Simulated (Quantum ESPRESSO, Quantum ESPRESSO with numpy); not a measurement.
## InP: gap against imposed strain, fitted and tested on a withheld row

The database entry behind the starting cell differs from later determinations by our own check (0.1 to 0.3 % short, probably kX units), so it need not match the best structure at ambient conditions.

System: InP, 1 In and 1 P in the cell. From the study “InP under biaxial strain, [001] free”.

Method: DFT PBE, spin-orbit coupling, plane waves, PseudoDojo fully relativistic norm-conserving pseudopotentials, table fr-pbe-0.4-standard (Quantum ESPRESSO 7.5). Settings shared by all rows: cutoff 70 Ry, 6×6×6 k-mesh. Under compression the gap changes by +3 meV for each per cent of compression (line through 5 points, worst residual 3 meV). Under tension the gap changes by -99 meV for each per cent of tension (line through 5 points, worst residual 4 meV). Semilocal functionals usually give gaps that are too small, and light masses that are too light along with them.

In-plane strain imposed, axis [001] free; free axes keep the stress of the tabulated cell.

Computed values, one withheld:

```
imposed strain  gap (eV)
         -0.03    0.6915
         -0.02    0.6936
         -0.01    0.6895
        -0.005    0.6865
             0    0.6821
         0.005    0.6387
          0.01         ?
          0.02    0.4884
          0.03    0.3884
```

Q: Choose a law, fit it, and give the withheld gap (imposed strain = 0.01).

**Law.** Strain of this kind splits degenerate edges, and another branch bounds the gap on each side of zero, so two straight lines meet in a kink at x = 0, where x is the imposed strain. In symbols, E_g = c0 + c1 min(x, 0) + c2 max(x, 0), with gap in eV.

**Fit.** Least squares on 8 rows gives c0 = 0.685632, c1 = -0.26554 and c2 = -9.88399.

```
imposed strain  computed      fit  computed − fit
         -0.03    0.6915  0.69360        -0.00210
         -0.02    0.6936  0.69094         0.00266
         -0.01    0.6895  0.68829         0.00121
        -0.005    0.6865  0.68696        -0.00046
             0    0.6821  0.68563        -0.00353
         0.005    0.6387  0.63621         0.00249
          0.02    0.4884  0.48795         0.00045
          0.03    0.3884  0.38911        -0.00071
```

The gap moves by 2.66 meV for each per cent of compression and by -98.8 meV for each per cent of tension.

**Prediction.** At imposed strain = 0.01 the law predicts 0.58679 eV. The computed value is 0.5902 eV, 0.00341 above the prediction (0.6 % of it). The row lies between fitted rows, so this is an interpolation. The miss is 1.7 times the rms residual of the fit, 0.00202.

Measured cost of this study's runs, whether or not they are used above (Quantum ESPRESSO's pw.x, PBE, spin-orbit, InP, 2 atoms, cutoff 70 Ry), all on 4 MPI ranks of Arm Neoverse V1, shared host:

| run | k-mesh | dense mesh | runs | wall time |
| --- | --- | --- | --- | --- |
| SCF | 6×6×6 | – | 20 | 16 to 41 s each |
| states at fixed density | 12×12×12 | 12×12×12 | 1 | 84 s |
| bands at fixed density | – | – | 20 | 22 s to 3.6 min each |
| states at fixed density | 10×10×10 | 10×10×10 | 8 | 1.9 to 2 min each |

Each time is that of one step. Some steps read the files of earlier runs, which need not all be listed here.

[Launcher and loader lines and one remark on files are left out of these logs.]

[Logs are printed without paths, hosts, clocks, repeated set-up lines and the standing remarks that a program may print on its own settings, such as how far it seeks lower states.]

[Hosts, paths, dates, database ids (printed as entryN), source tags and the programs' standing remarks are cut or masked in the printed files.]
